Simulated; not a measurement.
## Charge state −3 of V_Mg-Cl_F in MgF2 (P4_2/mnm)

One charge state (−3) of a complex in MgF2 (P4_2/mnm), run in a cell of 72 host atoms with 1 site emptied and Cl put on another atom's site.

Calculated with an electronic-structure code; plane-wave PAW DFT, PBEsol; relaxation and single points of a defect supercell at fixed charge in a uniform background.

### 1. The structure

The cell holds 71 atoms: 23 Mg, 47 F and 1 Cl. Cell: a = 9.279 Å, b = 9.279 Å, c = 9.191 Å, α = 90.0°, β = 90.0°, γ = 90.0°. It derives from MgF2 (space group P4_2/mnm). Nearest the centre at fractional (0.576, 0.576, 0.667): Cl70 at 1.00 Å, F28 at 2.24 Å, F48 at 2.24 Å, F54 at 2.24 Å, F34 at 2.24 Å, Mg61 at 2.75 Å, Mg67 at 2.75 Å, F15 at 2.99 Å. The cell carries charge −3.

Coordinates:

```xyz
71
Lattice="9.2787 0.0000 0.0000 0.0000 9.2787 0.0000 0.0000 0.0000 9.1909" Properties=species:S:1:pos:R:3 pbc="T T T"
Mg    2.3197    2.3197    1.5318
Mg    0.0000    0.0000    0.0000
F     3.2315    3.2315    0.0000
F     3.7276    0.9118    1.5318
F     1.4079    1.4079    0.0000
F     0.9118    3.7276    1.5318
Mg    2.3197    2.3197    4.5955
Mg    0.0000    0.0000    3.0636
F     3.2315    3.2315    3.0636
F     3.7276    0.9118    4.5955
F     1.4079    1.4079    3.0636
F     0.9118    3.7276    4.5955
Mg    2.3197    2.3197    7.6591
Mg    0.0000    0.0000    6.1273
F     3.2315    3.2315    6.1273
F     3.7276    0.9118    7.6591
F     1.4079    1.4079    6.1273
F     0.9118    3.7276    7.6591
Mg    2.3197    6.9591    1.5318
Mg    0.0000    4.6394    0.0000
F     3.2315    7.8709    0.0000
F     3.7276    5.5512    1.5318
F     1.4079    6.0472    0.0000
F     0.9118    8.3669    1.5318
Mg    2.3197    6.9591    4.5955
Mg    0.0000    4.6394    3.0636
F     3.2315    7.8709    3.0636
F     3.7276    5.5512    4.5955
F     1.4079    6.0472    3.0636
F     0.9118    8.3669    4.5955
Mg    2.3197    6.9591    7.6591
Mg    0.0000    4.6394    6.1273
F     3.2315    7.8709    6.1273
F     3.7276    5.5512    7.6591
F     1.4079    6.0472    6.1273
F     0.9118    8.3669    7.6591
Mg    6.9591    2.3197    1.5318
Mg    4.6394    0.0000    0.0000
F     7.8709    3.2315    0.0000
F     8.3669    0.9118    1.5318
F     6.0472    1.4079    0.0000
F     5.5512    3.7276    1.5318
Mg    6.9591    2.3197    4.5955
Mg    4.6394    0.0000    3.0636
F     7.8709    3.2315    3.0636
F     8.3669    0.9118    4.5955
F     6.0472    1.4079    3.0636
F     5.5512    3.7276    4.5955
Mg    6.9591    2.3197    7.6591
Mg    4.6394    0.0000    6.1273
F     7.8709    3.2315    6.1273
F     8.3669    0.9118    7.6591
F     6.0472    1.4079    6.1273
F     5.5512    3.7276    7.6591
Mg    6.9591    6.9591    1.5318
Mg    4.6394    4.6394    0.0000
F     7.8709    7.8709    0.0000
F     8.3669    5.5512    1.5318
F     6.0472    6.0472    0.0000
F     5.5512    8.3669    1.5318
Mg    6.9591    6.9591    4.5955
Mg    4.6394    4.6394    3.0636
F     7.8709    7.8709    3.0636
F     8.3669    5.5512    4.5955
F     6.0472    6.0472    3.0636
F     5.5512    8.3669    4.5955
Mg    6.9591    6.9591    7.6591
F     7.8709    7.8709    6.1273
F     8.3669    5.5512    7.6591
Cl    6.0472    6.0472    6.1273
F     5.5512    8.3669    7.6591
```

Screening for the image-charge correction: ε∞ = (2.03, 2.03, 2.06), ε0 = (5.73, 5.73, 4.84), from a response run on this crystal (DFPT, PBEsol) at that run's own cell.

The cell's shortest repeat is 9.2 Å.

The total moment is held at 1 μB.

### 2. Relaxation, PBEsol

Random displacements of about 0.05 Å break the site symmetry at the start, so that the relaxation can reach a distorted minimum if there is one. Forces are taken at one point at (¼, ¼, ¼). The cell holds 3 electrons more than the neutral one, with a uniform background that keeps it neutral on the whole. The electron count is odd, so at least one spin is unpaired; this run locks the moment at 1 μB.

qm3_M1.relax/input.yaml reads:

```yaml
crystal:
  lattice:
    - [4.63936861, 0.0, 0.0]
    - [0.0, 4.63936861, 0.0]
    - [0.0, 0.0, 3.06364118]
  atoms:
    - { symbol: Mg, position: [0.5, 0.5, 0.5] }
    - { symbol: Mg, position: [0.0, 0.0, 0.0] }
    - { symbol: F, position: [0.69653738, 0.69653738, 0.0] }
    - { symbol: F, position: [0.80346262, 0.19653738, 0.5] }
    - { symbol: F, position: [0.30346262, 0.30346262, 0.0] }
    - { symbol: F, position: [0.19653738, 0.80346262, 0.5] }
  supercell: [2, 2, 3]
  defects: [{ vacancy: 67 }, { substitution: { at: 70, symbol: Cl } }]
total_charge: -3
basis:
  ecutwfc: 420
  xc_grid: 2
hamiltonian:
  xc: pbesol
  pseudopotentials: { kind: paw, paw: { folder: soft_1 }, xc_functional: pbe }
kpoints:
  mp_grid: { grid: [1, 1, 1], shift: [0.25, 0.25, 0.25] }
magnetization:
  spin_polarized: true
  initial_magnetization: 1
  spin_locking: { lock_magnetization: hard }
scf:
  occupations: { method: fixed }
  max_iter: 60
output:
  forces: true
  charged_corrections:
    epsilon: [2.03, 2.03, 2.06]
    static_epsilon: [5.73, 5.73, 4.84]
    defect_position: [0.575866, 0.575866, 0.666667]
relax:
  f_tol: 0.02
  max_steps: 80
  random_displacement: { amplitude: 0.05, seed: 3762 }
checkpoint:
  write: "../qm3_M1.relax.run"
  compress: false
  write_wavefunctions: true
  write_every: 100000
```

Launch:

```console
$ dft run input.yaml --threads 4 --pin off --max-ram 15073MiB --backend cpu --events-out ev --progress --plain --runs-dir out
```

Numbers of over 12 decimals in the logs are rounded to 6 here.

Output:

```text
[... repeated set-up lines and file paths are left out, and long positions are rounded to six places ...]
Engine: dft, aarch64-unknown-linux-gnu
Pseudopotentials: kind: paw
Pseudopotential: Mg, paw, valence charge 10, recommended cutoff 420 eV (normal), soft_1/Mg.paw
Pseudopotential: F, paw, valence charge 7, recommended cutoff 420 eV (normal), soft_1/F.paw
Pseudopotential: Cl, paw, valence charge 7, recommended cutoff 420 eV (normal), soft_1/Cl.paw
Functional definition: PBEsol
  exchange = pbesol_x
  correlation = pbesol_c
Crystal: 71 atoms, lattice volume = 791.292 Å³
Basis set: ecut = 420 eV, 15483 PW (Γ), exchange–correlation on 128×128×128 points (8 copies of the dense FFT grid, shifted against one another)
Bands: 356, of which v1, the nominal top of the filled ones, is band 285 counted from 1 (284 counted from 0)
Symmetry: 1 space group operations
k-points: 1
Non-local potential: Mg, projectors of the file, l = 0: 3, l = 1: 2, l = 2: 1
Non-local potential: F, projectors of the file, l = 0: 2, l = 1: 2, l = 2: 1
Non-local potential: Cl, projectors of the file, l = 0: 2, l = 1: 2, l = 2: 1
PAW form: soft (Blöchl's): semilocal exchange-correlation on the pseudo side does not see the compensation charge
PAW frozen core: Mg, regenerated for the run's functional, and the local potential with it (the file was generated under x = pbe(κ = 0.804, μ = 0.219515), c = pbe(β = 0.066725))
PAW frozen core: F, regenerated for the run's functional, and the local potential with it (the file was generated under x = pbe(κ = 0.804, μ = 0.219515), c = pbe(β = 0.066725))
PAW frozen core: Cl, regenerated for the run's functional, and the local potential with it (the file was generated under x = pbe(κ = 0.804, μ = 0.219515), c = pbe(β = 0.066725))
PAW one-centre angular grid: Mg, 110 points (default); XC on 64 Gauss nodes
PAW one-centre angular grid: F, 110 points (default); XC on 64 Gauss nodes
PAW one-centre angular grid: Cl, 110 points (default); XC on 64 Gauss nodes
Initial density: superposition of atomic densities (chi_scale 0.1, normalization cell, long waves kept (reshape's long-wave potential 0.48 eV rms))
Starting moments: Σ|m| = 1 μB on 71 of 71 sites
Initial wavefunctions: pseudopotential atomic-orbital guess
Functional: x = pbesol(κ = 0.804, μ = 0.123457), c = pbesol(β = 0.046)
SCF iter   1: F=—  HF=-82774.205944 eV  |F-HF|=—  |Δ(HF+E_count)|=         —  Δρ=5.98e-2 (↑5.89e-2 ↓5.98e-2)  dr2=7.80e1  dr2_m=1.29e-2  M=1.000 μB ∫|m|=1.001 μB  β_m=0.30  ethr=3.10e-3  ⟨swp⟩=4.0  Hψ=2414  notcnv=0  defer=136
preconditioner: auto → Resta (q_TF=auto, 2.582 Å⁻¹)  ε∞=3.7  [insulator: Δε(μ)=1.259 eV  Ē_g=13.663 eV  n_scr=250 (ndim 8)  ℏωp=22.5 eV  f_vac=0.007  ε∞_Penn≈3.7]
spin=Collinear: Resta preconditioning applied to the charge; magnetization (m = ρ↑ − ρ↓) channel mixes plain (no charge-response kernel on spin).
SCF iter   2: F=—  HF=-82756.161467 eV  |F-HF|=—  |Δ(HF+E_count)|=    1.80e1  Δρ=3.27e-2 (↑3.16e-2 ↓3.27e-2)  dr2=2.78e1  dr2_m=7.31e-3  M=1.000 μB ∫|m|=1.003 μB  β_m=0.47  ethr=3.10e-3  ⟨swp⟩=2.0  Hψ=1293  notcnv=0  defer=134
SCF iter   3: F=—  HF=-82748.873344 eV  |F-HF|=—  |Δ(HF+E_count)|=    7.29e0  Δρ=1.09e-2 (↑1.03e-2 ↓1.09e-2)  dr2=4.36e0  dr2_m=1.38e-3  M=1.000 μB ∫|m|=1.011 μB  β_m=0.65  ethr=3.10e-3  ⟨swp⟩=2.5  Hψ=1295  notcnv=0  defer=139
SCF iter   4: F=—  HF=-82747.747367 eV  |F-HF|=—  |Δ(HF+E_count)|=    1.13e0  Δρ=2.34e-3 (↑2.28e-3 ↓2.34e-3)  dr2=2.14e-1  dr2_m=8.09e-5  M=1.000 μB ∫|m|=1.022 μB  β_m=0.74  ethr=7.66e-4  ⟨swp⟩=3.0  Hψ=1338  notcnv=0  defer=136
SCF iter   5: F=—  HF=-82747.731400 eV  |F-HF|=—  |Δ(HF+E_count)|=   1.60e-2  Δρ=1.06e-3 (↑1.04e-3 ↓1.06e-3)  dr2=2.45e-2  dr2_m=8.09e-6  M=1.000 μB ∫|m|=1.024 μB  β_m=0.80  ethr=3.75e-5  ⟨swp⟩=3.0  Hψ=887  notcnv=0  defer=139
SCF iter   6: F=—  HF=-82747.738517 eV  |F-HF|=—  |Δ(HF+E_count)|=   7.12e-3  Δρ=6.05e-4 (↑6.05e-4 ↓6.01e-4)  dr2=7.29e-3  dr2_m=9.24e-7  M=1.000 μB ∫|m|=1.024 μB  β_m=0.73  ethr=4.31e-6  ⟨swp⟩=2.5  Hψ=1069  notcnv=0  defer=139
SCF iter   7: F=—  HF=-82747.740613 eV  |F-HF|=—  |Δ(HF+E_count)|=   2.10e-3  Δρ=9.27e-5 (↑9.27e-5 ↓9.08e-5)  dr2=2.32e-4  dr2_m=1.91e-7  M=1.000 μB ∫|m|=1.024 μB  β_m=0.87  ethr=1.28e-6  ⟨swp⟩=2.0  Hψ=973  notcnv=0  defer=139
SCF iter   8: F=—  HF=-82747.740922 eV  |F-HF|=—  |Δ(HF+E_count)|=   3.09e-4  Δρ=3.36e-5 (↑3.36e-5 ↓3.30e-5)  dr2=2.25e-5  dr2_m=1.64e-8  M=1.000 μB ∫|m|=1.024 μB  β_m=0.89  ethr=4.08e-8  ⟨swp⟩=2.0  Hψ=964  notcnv=0  defer=139
SCF iter   9: F=-82747.740929 eV  HF=-82747.740934 eV  |F-HF|=5.34e-6  |Δ(HF+E_count)|=   1.23e-5  Δρ=2.22e-5 (↑2.21e-5 ↓2.22e-5)  dr2=8.66e-6  dr2_m=2.10e-9  M=1.000 μB ∫|m|=1.024 μB  ethr=1.76e-9  ⟨swp⟩=4.0  Hψ=2113  notcnv=0
SCF 1 converged in 9 iterations: F = -82747.740929 eV  dr2 = 8.66e-6
  greatest PAW one-centre occupation: 1.000 electrons in one spin orbital (limit 2), on the Mg atom at site 66 (counted from 0), in its partial waves of l = 1
relax step   1: F+E_penalty+E_count = -82747.74092891 eV  Δ(F+E_penalty+E_count) = +0.000e0 eV  max|allowed force component| = 5.977e0 eV/Å  Δτ_max = 0.0000 Å  (9 SCF iters, dr2 threshold 1.00e-5 eV, accepted)
[... the SCF cycles and remarks between the steps are left out from here to the last step ...]
relax step   2: F+E_penalty+E_count = -82750.04735844 eV  Δ(F+E_penalty+E_count) = -2.306e0 eV  max|allowed force component| = 2.002e0 eV/Å  Δτ_max = 0.1948 Å  (5 SCF iters, dr2 threshold 1.00e-4 eV, accepted)
relax step   3: F+E_penalty+E_count = -82751.42043314 eV  Δ(F+E_penalty+E_count) = -1.373e0 eV  max|allowed force component| = 7.007e-1 eV/Å  Δτ_max = 0.2000 Å  (5 SCF iters, dr2 threshold 1.00e-4 eV, accepted)
relax step   4: F+E_penalty+E_count = -82751.58728809 eV  Δ(F+E_penalty+E_count) = -1.669e-1 eV  max|allowed force component| = 3.730e-1 eV/Å  Δτ_max = 0.1410 Å  (5 SCF iters, dr2 threshold 5.51e-5 eV, accepted)
relax step   5: F+E_penalty+E_count = -82751.61410300 eV  Δ(F+E_penalty+E_count) = -2.681e-2 eV  max|allowed force component| = 2.604e-2 eV/Å  Δτ_max = 0.0307 Å  (5 SCF iters, dr2 threshold 1.71e-5 eV, accepted)
relax step   6: F+E_penalty+E_count = -82751.61410346 eV  Δ(F+E_penalty+E_count) = -4.542e-7 eV  max|allowed force component| = 2.613e-2 eV/Å  Δτ_max = 0.0000 Å  (4 SCF iters, accepted)
relax step   7: F+E_penalty+E_count = -82751.61303877 eV  Δ(F+E_penalty+E_count) = +1.065e-3 eV  max|allowed force component| = 1.170e-1 eV/Å  Δτ_max = 0.0221 Å  (6 SCF iters, rejected (line search))
SCF iter   1: F=—  HF=-82751.613464 eV  |F-HF|=—  |Δ(HF+E_count)|=         —  Δρ=3.75e-4 (↑3.70e-4 ↓3.75e-4)  dr2=2.52e-3  dr2_m=1.49e-6  M=1.000 μB ∫|m|=1.018 μB  β_m=0.30  ethr=4.41e-6  ⟨swp⟩=5.0  Hψ=1550  notcnv=0  defer=139
SCF iter   2: F=—  HF=-82751.613174 eV  |F-HF|=—  |Δ(HF+E_count)|=   2.91e-4  Δρ=2.65e-4 (↑2.61e-4 ↓2.65e-4)  dr2=1.23e-3  dr2_m=7.29e-7  M=1.000 μB ∫|m|=1.018 μB  β_m=0.64  ethr=4.43e-7  ⟨swp⟩=2.0  Hψ=766  notcnv=0  defer=139
SCF iter   3: F=—  HF=-82751.612954 eV  |F-HF|=—  |Δ(HF+E_count)|=   2.20e-4  Δρ=2.66e-5 (↑2.62e-5 ↓2.66e-5)  dr2=1.50e-5  dr2_m=1.22e-8  M=1.000 μB ∫|m|=1.018 μB  β_m=0.73  ethr=2.16e-7  ⟨swp⟩=3.0  Hψ=1125  notcnv=0  defer=137
SCF iter   4: F=—  HF=-82751.614790 eV  |F-HF|=—  |Δ(HF+E_count)|=   1.84e-3  Δρ=1.36e-5 (↑1.34e-5 ↓1.36e-5)  dr2=3.23e-6  dr2_m=9.99e-10  M=1.000 μB ∫|m|=1.018 μB  β_m=0.69  ethr=2.64e-9  ⟨swp⟩=2.0  Hψ=1120  notcnv=0  defer=133
SCF iter   5: F=—  HF=-82751.614789 eV  |F-HF|=—  |Δ(HF+E_count)|=   3.36e-7  Δρ=3.32e-6 (↑3.31e-6 ↓3.32e-6)  dr2=2.93e-7  dr2_m=2.16e-10  M=1.000 μB ∫|m|=1.018 μB  β_m=0.80  ethr=5.68e-10  ⟨swp⟩=2.0  Hψ=964  notcnv=0  defer=133
SCF iter   6: F=-82751.614790 eV  HF=-82751.614790 eV  |F-HF|=5.22e-9  |Δ(HF+E_count)|=   7.26e-8  Δρ=8.56e-7 (↑8.52e-7 ↓8.56e-7)  dr2=1.95e-8  dr2_m=1.45e-11  M=1.000 μB ∫|m|=1.018 μB  ethr=1.76e-11  ⟨swp⟩=4.0  Hψ=2148  notcnv=0
SCF 8 converged in 6 iterations: F = -82751.614790 eV  dr2 = 1.95e-8
relax step   8: F+E_penalty+E_count = -82751.61478952 eV  Δ(F+E_penalty+E_count) = -6.861e-4 eV  max|allowed force component| = 1.898e-3 eV/Å  Δτ_max = 0.0084 Å  (6 SCF iters, accepted)
NSCF: frozen V_eff on 1 k-points
the band table was solved once a step of the walk had ended and its energy, with any forces and stress, was formed, with the checks that follow a solve (2912 applications of the Hamiltonian). They found nothing against the state; [...]
SCF converged after 6 iterations
Stability checked in part: among states of this total moment the steps that led to this state did not find it unstable. No probe was made; neither looks for a lower state of another moment (fixed_total_moment; see scf.lower_state_search)
Magnetization: 1.0000 μB (285.0000 up, 284.0000 down)
Absolute magnetization: 1.0207 μB (∫|ρ↑−ρ↓|, with the PAW one-centre terms)
Spin contamination: 0.0002 ħ² per cell (⟨S²⟩ above its minimum at these occupations)
Per-site moments (μB) at R_I (Å): [(0.00392416, 0.805817), (0.00540604, 0.815918), (0.00212187, 0.805817), [... 68 left out ...]
Free energy (F): -82751.614790 eV
Harris-Foulkes:  -82751.614790 eV  (|F-HF|=5.22e-9)
Internal energy: -82751.614790 eV  (E = F + TS)
E sigma→0 (E₀):  -82751.614790 eV
Fermi energy:    9.534357 (↑ 9.534357, ↓ 4.180806) eV
--- Per-component energies (eV) ---
  E_band       = -9581.252340
  E_kinetic    = 11173.816489
  E_local      = -65678.334548  (includes V_loc(G=0)·N_el)
  E_nonlocal   = 8644.524315
  E_hartree    = 23128.831724
  E_xc         = -4338.562240
  E_vxc        = -5583.269222  (∫ρ·V_xc dr)
  E_paw        = -16628.004695  (= ΣΔE_a)
  E_vpaw       = -4395.684713  (= ΣTr[D̂ρ^β])
  E_aug_tail   = 0.029645  (compensation charges beyond the density's cutoff)
  E_ewald      = -39057.342551
  E_core_change = 3.427071  (= ΣΔE_core)
  E_smearing   = -0.000000  (= −TS)
  E_closure    = 0.000000  (closes the sum)
  E_deformation_potential = -38.067432  (in the stress; not in F)
  Σ components = -82751.614790   (vs F -82751.614790, Δ=0.00e0)
--- Forces (eV/Å), atoms counted from 1 ---
  atom   1  Mg     0.00055562     0.00047168     0.00004784
  atom   2  Mg    -0.00035954    -0.00018937     0.00186181
  [... 12 atoms left out ...]
  atom  15  F      0.00024887     0.00039422    -0.00011721
  [... 12 atoms left out ...]
  atom  28  F     -0.00037474    -0.00113321    -0.00105772
  [... 5 atoms left out ...]
  atom  34  F     -0.00031072    -0.00073101     0.00105683
  [... 13 atoms left out ...]
  atom  48  F     -0.00079164    -0.00030682    -0.00110936
  [... 5 atoms left out ...]
  atom  54  F     -0.00093333    -0.00050898     0.00118190
  [... 6 atoms left out ...]
  atom  61  Mg    -0.00159482    -0.00140550     0.00066624
  atom  62  Mg     0.00003314    -0.00047433    -0.00173857
  [... 2 atoms left out ...]
  atom  65  F      0.00039933     0.00020317     0.00040185
  [... 1 atom left out ...]
  atom  67  Mg    -0.00154043    -0.00189778    -0.00096846
  [... 2 atoms left out ...]
  atom  70  Cl     0.00123152     0.00028380     0.00047186
  [... 1 atom left out ...]
  max |Σ_I F_I| component: 1.56e-5 eV/Å
--- Charged-cell corrections in eV (Makov–Payne, q = -3.000 e, ε = [5.730, 5.730, 4.840]) ---
  F (periodic)     = -82751.614790  (uncorrected; the corrections below are reported, never added to it)
  E_corr1          = +3.662754  (monopole, q²α_M/2ε̄L, of the cell on which ε is isotropic)
  F Makov-Payne    = -82747.952035  (F + E_corr1; no measured alignment; for a localised charge, not one spread in a band: unchecked)
  no potential alignment in this run, which stands beside a crystal: run the host's input off dft write-host-input, and read the two finished runs by dft place-levels (neither reads a slab, a wire or a sheet, whose cell leaves a vacuum)
--- Band table (eV) ---
  k-point 0 ↑: bands = ["-68.6793", "-68.6780", "-68.6761", "-68.6761", [... 348 left out ...] "17.5623", "17.6086", "17.6768", "17.7422"]
  k-point 0 ↓: bands = ["-68.6737", "-68.6725", "-68.6719", "-68.6719", [... 348 left out ...] "17.6220", "17.6676", "17.7341", "17.8153"]
--- Relaxed structure (8 steps of the walk, 7 accepted, 0 SCFs on fresh bases) ---
  F+E_penalty+E_count = -82751.61478952 eV   max|allowed force component| = 1.898e-3 eV/Å
  atoms:
    - { symbol: Mg, position: [0.248630, 0.249104, 0.166631] }
    - { symbol: Mg, position: [0.002120, 0.002592, 0.000225] }
    [... 12 atoms left out ...]
    - { symbol: F, position: [0.343590, 0.344028, 0.666612] }
    [... 12 atoms left out ...]
    - { symbol: F, position: [0.379215, 0.600827, 0.469457] }
    [... 5 atoms left out ...]
    - { symbol: F, position: [0.379008, 0.600668, 0.863912] }
    [... 13 atoms left out ...]
    - { symbol: F, position: [0.600392, 0.379760, 0.469474] }
    [... 5 atoms left out ...]
    - { symbol: F, position: [0.600269, 0.379578, 0.863894] }
    [... 6 atoms left out ...]
    - { symbol: Mg, position: [0.751676, 0.752156, 0.496260] }
    - { symbol: Mg, position: [0.499349, 0.499836, 0.339297] }
    [... 2 atoms left out ...]
    - { symbol: F, position: [0.653552, 0.654074, 0.329728] }
    [... 1 atom left out ...]
    - { symbol: Mg, position: [0.751736, 0.752219, 0.837216] }
    [... 2 atoms left out ...]
    - { symbol: Cl, position: [0.621092, 0.621706, 0.666878] }
    [... 1 atom left out ...]
```

The job ended after 2.9 min (4 threads of Arm Neoverse V2, shared host; peak memory 3.1 GiB; 11 min of CPU time).

The steps of the relaxation:

```csv
step,energy less that of the first step (eV),largest force component (eV/Å)
1,0.0000,5.9765
2,-2.3064,2.0017
3,-3.6795,0.7007
4,-3.8464,0.3730
5,-3.8732,0.0260
6,-3.8732,0.0261
7,-3.8721,0.1170
8,-3.8739,0.0019
```

Relaxation step 7 was tried and not accepted.

The atoms that moved most (Å, from the sites as typed, ahead of the random displacement, the mean shift of all atoms taken out):

```csv
atom,dx,dy,dz,length
Cl70,-0.280,-0.278,0.002,0.394
F34,-0.206,0.023,0.281,0.349
F54,0.023,-0.205,0.281,0.349
F28,-0.204,0.024,-0.281,0.348
F48,0.024,-0.204,-0.281,0.348
F23,-0.104,0.089,0.054,0.147
F41,0.089,-0.104,0.054,0.147
F29,-0.103,0.088,-0.053,0.146
```

The largest force component ends at 0.0019 eV/Å, within the tolerance of 0.02 eV/Å. The energy fell by 3.87 eV, counted from the randomly displaced start.

The atoms nearest to the centre after the run:

```csv
atom,distance (Å)
Cl70,0.598
F48,2.578
F54,2.580
F28,2.582
F34,2.584
Mg61,2.791
Mg67,2.792
F15,3.045
```

(Continued in part 2 of 2.)

[Logs are printed without paths, hosts, clocks, repeated set-up lines and the standing remarks that a program may print on its own settings, such as how far it seeks lower states.]

[Hosts, paths, dates, database ids (printed as entryN), source tags and the programs' standing remarks are cut or masked in the printed files.]

[A defect's name tells the site on which it was built; relaxed atoms can leave that site.]

[For some hosts the program warned that the k-mesh of the response run may be too coarse for force constants and the static dielectric constant; such warnings are not shown here.]
